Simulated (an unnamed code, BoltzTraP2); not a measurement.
## CaAlSiH: deformation potentials from strained cells

Aim: how do the band edges of CaAlSiH move and split under small strains? The cell was relaxed beforehand at this level; its volume lies 7.6 % under that of the starting entry.

Calculated with the unnamed code; DFT LDA, scalar-relativistic, plane waves, PAW.

### 1. Starting point

It takes space group P3m1 (No. 156, trigonal). The conventional cell has a = 4.090 Å, b = 4.090 Å, c = 4.460 Å, α = 90.00°, β = 90.00°, γ = 120.00°. Ca has 3 H at 2.38 Å and 3 Si at 3.07 Å nearest. Al has 1 H at 1.76 Å and 3 Si at 2.40 Å nearest. Si has 3 Al at 2.40 Å and 3 Ca at 3.07 Å nearest. Nearest to H lie 1 Al at 1.76 Å and 3 Ca at 2.38 Å. Farther neighbours are not listed.

### 2. Tighter thresholds

The runs that follow take small differences, which need a base closer to rest than an ordinary relaxation gives.

The input, input.yaml:

```yaml
crystal:
  lattice:
    - [4.0896651264, 0.0, 0.0]
    - [-2.0448325632, 3.5417538925, 0.0]
    - [0.0, 0.0, 4.4604125681]
  atoms:
    - { symbol: Ca, position: [0.0, 0.0, 1.007003658] }
    - { symbol: Al, position: [0.6666666667, 0.3333333333, 0.464074673] }
    - { symbol: Si, position: [0.3333333333, 0.6666666667, 0.565910763] }
    - { symbol: H, position: [0.6666666667, 0.3333333333, 0.069710906] }
kpoints:
  mp_grid: { grid: [12, 12, 8] }
hamiltonian:
  xc: lda
scf:
  occupations: { method: gaussian, width: 0.01 }
output:
  forces: true
  stress: true
  eigenvalues: true
relax:
  adjacent_minimum: "off"
  f_tol: 0.001
  max_steps: 60
  cell: { stress_tol: 0.01 }
```

On the command line:

```bash
> dft run input.yaml --threads 2 --pin off --max-ram 5120MiB --backend cpu --events-out ev --progress --plain --runs-dir out
```

Numbers of over 12 decimals in the logs are rounded to 6 here.

Output:

```text
Engine: dft, aarch64-unknown-linux-gnu
Pseudopotentials: kind: paw
Pseudopotential: Ca, paw, valence charge 10, recommended cutoff 420 eV (normal), Ca.paw
Pseudopotential: Al, paw, valence charge 3, recommended cutoff 420 eV (normal), Al.paw
Pseudopotential: Si, paw, valence charge 4, recommended cutoff 420 eV (normal), Si.paw
[...]
cell:  # Å, volume = 64.5702 Å³
    - [4.089722, 0, -3.0747498057619785e-19]
    - [-2.044861, 3.541803, 0]
    - [-3.3534903845117036e-19, 0, 4.457735]
  atoms:
    - { symbol: Ca, position: [-3.237185110095778e-17, -1.8500958851871413e-17, 1.007063] }
    - { symbol: Al, position: [0.666667, 0.333333, 0.464156] }
    - { symbol: Si, position: [0.333333, 0.666667, 0.565909] }
    - { symbol: H, position: [0.666667, 0.333333, 0.069572] }
[key lines of the parts left out:]
SCF converged after 5 iterations
Free energy (F): -2911.576568 eV
Fermi energy:    7.673621 eV
P = ⅓ Tr σ = -0.0015 GPa (-0.015 kbar)
```

Elapsed: 24 s, on 2 threads of Arm Neoverse V2, shared host; peak memory 0.44 GiB; 48 s of CPU time.

Little changed from the start: no atom moved by 0.005 Å and no cell edge by 0.1 %.

This step gave:

- free energy: -2911.5766 eV
- pressure: -0.001457 GPa
- energy per atom: -727.8941 eV
- volume per atom: 16.14 Å³
- VBM k: 0, 0, -0.5
- CBM k: 0, 0.4167, 0.25
- gap on the ground-state mesh: 0.1262 eV
- direct gap on the ground-state mesh: 0.9775 eV

### 3. Curvature at the band edges

Central differences along 13 directions give the curvature at each extremum. Two step lengths are used, which the caption names.

The input, input.yaml:

```yaml
crystal:
  lattice:
    - [4.0897216077, 0.0, 0.0]
    - [-2.0448608039, 3.5418028067, 0.0]
    - [0.0, 0.0, 4.4577350886]
  atoms:
    - { symbol: Ca, position: [0.0, 0.0, 1.0070628392] }
    - { symbol: Al, position: [0.6666666667, 0.3333333333, 0.4641562028] }
    - { symbol: Si, position: [0.3333333333, 0.6666666667, 0.5659085718] }
    - { symbol: H, position: [0.6666666667, 0.3333333333, 0.0695723862] }
kpoints:
  mp_grid: { grid: [12, 12, 8] }
hamiltonian:
  xc: lda
scf:
  occupations: { method: gaussian, width: 0.01 }
  n_extra_bands: 10
output:
  eigenvalues: true
  eigenstates:
    kpoints:
      - [0.0, 0.455024758, 0.202554042]
      - [0.005207195, 0.452421161, 0.202554042]
      - [0.0, 0.459534322, 0.202554042]
      - [0.0, 0.455024758, 0.208229807]
      - [0.003682043, 0.45637248, 0.202554042]
      - [0.003682043, 0.449994994, 0.202554042]
      - [0.003682043, 0.453183737, 0.206567414]
      - [0.003682043, 0.453183737, 0.198540671]
      [... 204 more points cut here ...]
checkpoint:
  read: start.run
  write: ck
  compress: false
  write_wavefunctions: false
  write_every: 100000
```

Output:

```text
[...]
Crystal: 4 atoms, lattice volume = 64.570 Å³
Basis set: ecut = 420 eV, 1263 PW (Γ)
Bands: 19, of which v1, the nominal top of the filled ones, is band 9 counted from 1 (8 counted from 0)
Symmetry: 6 space group operations
[...]
k-points: 131 of 1152 (time reversal used)
[...]
--- Band table (eV; the first three rows and the last of 131) ---
  k-point 0: bands = [... 5 lower, 3.0152, 5.5948, 6.2532, 6.2532, 8.7850, 9.8840, 9.8840, 10.8751, ... 6 higher]
  k-point 1: bands = [... 5 lower, 2.5750, 5.9817, 6.3198, 6.3198, 8.9418, 9.4820, 9.4820, 11.0198, ... 6 higher]
  k-point 2: bands = [... 5 lower, 1.7367, 6.5002, 6.5002, 6.6888, 8.9824, 8.9824, 9.3572, 10.3755, ... 6 higher]
  k-point 130: bands = [... 5 lower, 1.1237, 2.5921, 3.7457, 5.3938, 8.8507, 11.1120, 11.5304, 11.7119, ... 6 higher]
[key lines of the parts left out:]
SCF converged after 3 iterations
Free energy (F): -2911.576568 eV
Fermi energy:    7.673622 eV
```

The job ended after 14 s (2 threads; peak memory 0.44 GiB).

This step gave:

```yaml
gap: 0.0614 eV
least_direct_gap_at_the_extrema: 0.9775 eV
```

Principal masses from central differences at 0.008 and 0.03 1/Å; none where several bands meet, where no mass tensor could be fitted or where the gap at the point is too small for a parabola. Band extrema:

```
      band         point      k1      k2      k3  valleys in the zone  degeneracy  E - E_VBM (eV)  direct gap there (eV)  m1 (m_e)  m2 (m_e)  m3 (m_e)  DOS mass of one valley (m_e)  conductivity mass (m_e)  non-parabolicity (1/eV)
conduction  (0,0.46,0.2)       0   0.455  0.2026                    6           1          0.0614                  1.536     0.122     0.438     0.527                         0.305                    0.243                        -
conduction             M       0    -0.5       0                    3           1          0.1731                  1.347     0.231     0.525      4.47                         0.816                    0.465                        -
conduction             K  0.3333  0.3333       0                    2           1          0.3876                  1.345     0.169     0.664     0.665                         0.421                    0.336                        -
   valence             A       0       0    -0.5                    1           1               0                 0.9775      0.18      0.18     0.359                         0.227                    0.216                        -
```

The refined gap is 0.061 eV, 65 meV under the value on the ground-state mesh, which misses an extremum.

### 4. Strained cell: uniform, +0.5 %

Uniform scaling of the cell gives the volume potentials and the stiffness against it.

The cell differs from the one that the last finished run ended in (a 4.090 → 4.110 Å, b 4.090 → 4.110 Å, c 4.458 → 4.480 Å).

The input, input.yaml:

```yaml
crystal:
  lattice:
    - [4.1101702158, 0.0, 0.0]
    - [-2.0550851079, 3.5595118207, 0.0]
    - [0.0, 0.0, 4.4800237641]
  atoms:
    - { symbol: Ca, position: [0.0, 0.0, 1.0070628392] }
    - { symbol: Al, position: [0.6666666667, 0.3333333333, 0.4641562028] }
    - { symbol: Si, position: [0.3333333333, 0.6666666667, 0.5659085718] }
    - { symbol: H, position: [0.6666666667, 0.3333333333, 0.0695723862] }
kpoints:
  mp_grid: { grid: [9, 9, 6] }
hamiltonian:
  xc: lda
scf:
  occupations: { method: gaussian, width: 0.01 }
  n_extra_bands: 7
output:
  forces: true
  stress: true
  eigenvalues: true
  eigenstates:
    kpoints:
      - [-0.455024758, 0.455024758, -0.202554042]
      - [0.0, -0.455024758, -0.202554042]
      - [-0.455024758, 0.0, 0.202554042]
      - [0.5, 0.5, 0.0]
      - [0.0, 0.5, 0.0]
      - [0.5, 0.0, 0.0]
      - [0.333333333, 0.333333333, 0.0]
      - [0.0, 0.0, 0.5]
  write_potential: true
  volumetric_format: npy
relax:
  adjacent_minimum: "off"
  f_tol: 0.002
  max_steps: 30
```

Output:

```text
[...]
k-point 61: bands = [... 5 lower, 0.9974, 2.4945, 3.6311, 5.2736, 8.6823, 10.9140, 11.3421, 11.5060, ... 3 higher]
--- Relaxed structure (6 steps of the walk, 6 accepted, 0 SCFs on fresh bases) ---
  F+E_penalty+E_count = -2911.57327813 eV   max|allowed force component| = 4.427e-5 eV/Å
  atoms:
[...]
- { symbol: Al, position: [0.666667, 0.333333, 0.463986] }
    - { symbol: Si, position: [0.333333, 0.666667, 0.565279] }
    - { symbol: H, position: [0.666667, 0.333333, 0.071075] }
[key lines of the parts left out:]
SCF converged after 3 iterations
Free energy (F): -2911.573278 eV
Fermi energy:    7.493580 eV
P = ⅓ Tr σ = -1.0150 GPa (-10.150 kbar)
```

The job ended after 16 s (2 threads; peak memory 0.38 GiB).

Step by step:

```
step  energy less that of the first step (eV)  largest force component (eV/Å)
   1                                   0.0000                          0.0404
   2                                  -0.0001                          0.0238
   3                                  -0.0002                          0.0068
   4                                  -0.0002                          0.0025
   5                                  -0.0002                          0.0025
   6                                  -0.0002                          0.0000
```

The run keeps the 6 symmetry operations that it works with, so distortions that break them were not tested.

Final coordinates:

```xyz
4
Lattice="4.1102 0.0000 0.0000 -2.0551 3.5595 0.0000 0.0000 0.0000 4.4800" Properties=species:S:1:pos:R:3 pbc="T T T"
Ca    0.0000    0.0000    4.5085
Al    2.0551    1.1865    2.0787
Si    0.0000    2.3730    2.5325
H     2.0551    1.1865    0.3184
```

From the run's Fermi level; bands 1 to 9 are filled. Levels at the listed points:

```
    k1      k2       k3  band 7 (eV)  band 8 (eV)  band 9 (eV)  band 10 (eV)  band 11 (eV)  band 12 (eV)
-0.455   0.455  -0.2026       -3.972       -2.335       -1.478        0.0199         2.011         2.525
     0  -0.455  -0.2026       -3.972       -2.335       -1.478        0.0199         2.011         2.525
-0.455       0   0.2026       -3.972       -2.335       -1.478        0.0199         2.011         2.525
   0.5     0.5        0        -3.37       -2.274       -1.171        0.1342         1.818           2.3
     0     0.5        0        -3.37       -2.274       -1.171        0.1342         1.818           2.3
   0.5       0        0        -3.37       -2.274       -1.171        0.1342         1.818           2.3
0.3333  0.3333        0       -4.594       -2.624      -0.9671        0.3847         2.204         2.742
     0       0      0.5      -0.8109      -0.8109      -0.0414        0.9517        0.9517         1.821
```

The pressure is -1.01 GPa.

From the first step to the last the energy fell by 0.000 eV, and the largest move was 0.007 Å (H4).

### 5. Strained cell: uniform, -0.5 %

The same strain reversed: the difference of the two runs gives the linear term.

The cell differs from the one that the last finished run ended in (a 4.110 → 4.069 Å, b 4.110 → 4.069 Å, c 4.480 → 4.435 Å).

Changes to input.yaml since step 4:

```diff
@@ -2,5 +2,5 @@
   lattice:
-    - [4.1101702158, 0.0, 0.0]
-    - [-2.0550851079, 3.5595118207, 0.0]
-    - [0.0, 0.0, 4.4800237641]
+    - [4.0692729997, 0.0, 0.0]
+    - [-2.0346364998, 3.5240937927, 0.0]
+    - [0.0, 0.0, 4.4354464132]
   atoms:
```

Output:

```text
[...]
Crystal: 4 atoms, lattice volume = 63.607 Å³
Basis set: ecut = 420 eV, 1215 PW (Γ)
Bands: 16, of which v1, the nominal top of the filled ones, is band 9 counted from 1 (8 counted from 0)
Symmetry: 6 space group operations
[...]
k-points: 62 of 486 (time reversal used)
[...]
k-point 61: bands = [... 5 lower, 1.2531, 2.6921, 3.8626, 5.5167, 9.0228, 11.3136, 11.7215, 11.9219, ... 3 higher]
--- Relaxed structure (6 steps of the walk, 5 accepted, 0 SCFs on fresh bases) ---
  F+E_penalty+E_count = -2911.57323178 eV   max|allowed force component| = 2.379e-4 eV/Å
  atoms:
[...]
- { symbol: Al, position: [0.666667, 0.333333, 0.464393] }
    - { symbol: Si, position: [0.333333, 0.666667, 0.566433] }
    - { symbol: H, position: [0.666667, 0.333333, 0.068018] }
[key lines of the parts left out:]
SCF converged after 4 iterations
Free energy (F): -2911.573232 eV
Fermi energy:    7.815464 eV
P = ⅓ Tr σ = 1.0740 GPa (10.740 kbar)
```

Wall time 15 s (2 threads); peak memory 0.38 GiB; 30 s of CPU time.

Relaxation path:

```
step  energy less that of the first step (eV)  largest force component (eV/Å)
   1                                   0.0000                          0.0438
   2                                  -0.0001                          0.0298
   3                                  -0.0002                          0.0059
   4                                  -0.0002                          0.0027
   5                                  -0.0002                          0.0039
   6                                  -0.0002                          0.0002
```

Relaxation step 5 was tried and not accepted.

Forces are held to the 6 operations that the run works with; a distortion that breaks them can't arise in this run.

The relaxed structure:

```xyz
4
Lattice="4.0693 0.0000 0.0000 -2.0346 3.5241 0.0000 0.0000 0.0000 4.4354" Properties=species:S:1:pos:R:3 pbc="T T T"
Ca    0.0000    0.0000    4.4703
Al    2.0346    1.1747    2.0598
Si    0.0000    2.3494    2.5124
H     2.0346    1.1747    0.3017
```

From the run's Fermi level; bands 1 to 9 are filled. Levels at the listed points:

```
    k1      k2       k3  band 7 (eV)  band 8 (eV)  band 9 (eV)  band 10 (eV)  band 11 (eV)  band 12 (eV)
-0.455   0.455  -0.2026       -4.052       -2.393       -1.557        0.0193         2.025          2.53
     0  -0.455  -0.2026       -4.052       -2.393       -1.557        0.0193         2.025          2.53
-0.455       0   0.2026       -4.052       -2.393       -1.557        0.0193         2.025          2.53
   0.5     0.5        0       -3.433       -2.325       -1.262        0.1293         1.833         2.294
     0     0.5        0       -3.433       -2.325       -1.262        0.1293         1.833         2.294
   0.5       0        0       -3.433       -2.325       -1.262        0.1293         1.833         2.294
0.3333  0.3333        0       -4.713       -2.651       -1.032        0.3044         2.198         2.748
     0       0      0.5      -0.8348      -0.8348      -0.0423        0.9192        0.9192         1.786
```

The pressure is 1.07 GPa.

### 6. Strained cell: along x, +0.5 %

A stretch along x gives the potentials and stresses for that axis.

The cell differs from the one that the last finished run ended in (a 4.069 → 4.110 Å, b 4.069 → 4.095 Å, c 4.435 → 4.458 Å).

Changes to input.yaml since step 5:

```diff
@@ -2,5 +2,5 @@
   lattice:
-    - [4.0692729997, 0.0, 0.0]
-    - [-2.0346364998, 3.5240937927, 0.0]
-    - [0.0, 0.0, 4.4354464132]
+    - [4.1101702158, 0.0, 0.0]
+    - [-2.0550851079, 3.5418028067, 0.0]
+    - [0.0, 0.0, 4.4577350886]
   atoms:
```

Output:

```text
[...]
Crystal: 4 atoms, lattice volume = 64.893 Å³
Basis set: ecut = 420 eV, 1271 PW (Γ)
Bands: 16, of which v1, the nominal top of the filled ones, is band 9 counted from 1 (8 counted from 0)
Symmetry: 2 space group operations
[...]
k-points: 140 of 486 (time reversal used)
[...]
--- Relaxed structure (5 steps of the walk, 4 accepted, 0 SCFs on fresh bases) ---
  F+E_penalty+E_count = -2911.57559620 eV   max|allowed force component| = 1.405e-4 eV/Å
  atoms:
    - { symbol: Ca, position: [0.000306122, 0.000612245, 1.007083] }
    - { symbol: Al, position: [0.666650, 0.333299, 0.464599] }
    - { symbol: Si, position: [0.332834, 0.665667, 0.565298] }
    - { symbol: H, position: [0.666877, 0.333755, 0.069720] }
[key lines of the parts left out:]
SCF converged after 4 iterations
Free energy (F): -2911.575596 eV
Fermi energy:    7.594008 eV
P = ⅓ Tr σ = -0.4218 GPa (-4.218 kbar)
```

Elapsed: 29 s, on 2 threads; peak memory 0.46 GiB; 58 s of CPU time.

Hardly anything moved in the relaxation; the energy changed by under 0.2 meV an atom.

From the run's Fermi level; bands 1 to 9 are filled. Levels at the listed points:

```
    k1      k2       k3  band 7 (eV)  band 8 (eV)  band 9 (eV)  band 10 (eV)  band 11 (eV)  band 12 (eV)
-0.455   0.455  -0.2026       -3.986       -2.341       -1.495        0.0345         2.034         2.541
     0  -0.455  -0.2026       -3.983       -2.386        -1.49       1.00e-4         2.037         2.522
-0.455       0   0.2026       -3.986       -2.341       -1.495        0.0345         2.034         2.541
   0.5     0.5        0        -3.37       -2.277        -1.19        0.1482         1.835         2.316
     0     0.5        0        -3.38       -2.324       -1.188        0.1336         1.832         2.297
   0.5       0        0        -3.37       -2.277        -1.19        0.1482         1.835         2.316
0.3333  0.3333        0        -4.63       -2.611      -0.9719        0.3654         2.219          2.74
     0       0      0.5       -0.838      -0.8054      -0.0297        0.9243        0.9488         1.793
```

### 7. Strained cell: along x, -0.5 %

The same strain reversed: the difference of the two runs gives the linear term.

The cell differs from the one that the last finished run ended in (a 4.110 → 4.069 Å, b 4.095 → 4.085 Å, γ 120.1 → 119.9°).

Changes to input.yaml since step 6:

```diff
@@ -2,4 +2,4 @@
   lattice:
-    - [4.1101702158, 0.0, 0.0]
-    - [-2.0550851079, 3.5418028067, 0.0]
+    - [4.0692729997, 0.0, 0.0]
+    - [-2.0346364998, 3.5418028067, 0.0]
     - [0.0, 0.0, 4.4577350886]
```

Output:

```text
[...]
Crystal: 4 atoms, lattice volume = 64.247 Å³
Basis set: ecut = 420 eV, 1263 PW (Γ)
Bands: 16, of which v1, the nominal top of the filled ones, is band 9 counted from 1 (8 counted from 0)
Symmetry: 2 space group operations
[...]
k-points: 140 of 486 (time reversal used)
[...]
--- Relaxed structure (5 steps of the walk, 4 accepted, 0 SCFs on fresh bases) ---
  F+E_penalty+E_count = -2911.57555550 eV   max|allowed force component| = 4.329e-4 eV/Å
  atoms:
    - { symbol: Ca, position: [-0.000328846, -0.000657692, 1.007150] }
    - { symbol: Al, position: [0.666667, 0.333334, 0.463815] }
    - { symbol: Si, position: [0.333830, 0.667659, 0.566347] }
    - { symbol: H, position: [0.666499, 0.332998, 0.069388] }
[key lines of the parts left out:]
SCF converged after 4 iterations
Free energy (F): -2911.575556 eV
Fermi energy:    7.699299 eV
P = ⅓ Tr σ = 0.4261 GPa (4.261 kbar)
```

The job ended after 30 s (2 threads; peak memory 0.46 GiB; 60 s of CPU time).

Hardly anything moved in the relaxation; the energy changed by under 0.2 meV an atom.

From the run's Fermi level; bands 1 to 9 are filled. Levels at the listed points:

```
    k1      k2       k3  band 7 (eV)  band 8 (eV)  band 9 (eV)  band 10 (eV)  band 11 (eV)  band 12 (eV)
-0.455   0.455  -0.2026       -4.024       -2.374       -1.525        0.0181         2.015         2.527
     0  -0.455  -0.2026       -4.027       -2.328       -1.531        0.0521         2.012         2.547
-0.455       0   0.2026       -4.024       -2.374       -1.525        0.0181         2.015         2.527
   0.5     0.5        0        -3.42       -2.308        -1.23        0.1293         1.831         2.293
     0     0.5        0        -3.41       -2.261       -1.232        0.1428         1.833         2.313
   0.5       0        0        -3.42       -2.308        -1.23        0.1293         1.831         2.293
0.3333  0.3333        0       -4.663       -2.651       -1.014        0.3374         2.197         2.763
     0       0      0.5       -0.828      -0.7938      -0.0408        0.9331        0.9612          1.79
```

[end of part 1 of 2]

[Launcher and loader lines and one remark on files are left out of these logs.]

[Logs are printed without paths, hosts, clocks, repeated set-up lines and the standing remarks that a program may print on its own settings, such as how far it seeks lower states.]

[Hosts, paths, dates, database ids (printed as entryN), source tags and the programs' standing remarks are cut or masked in the printed files.]
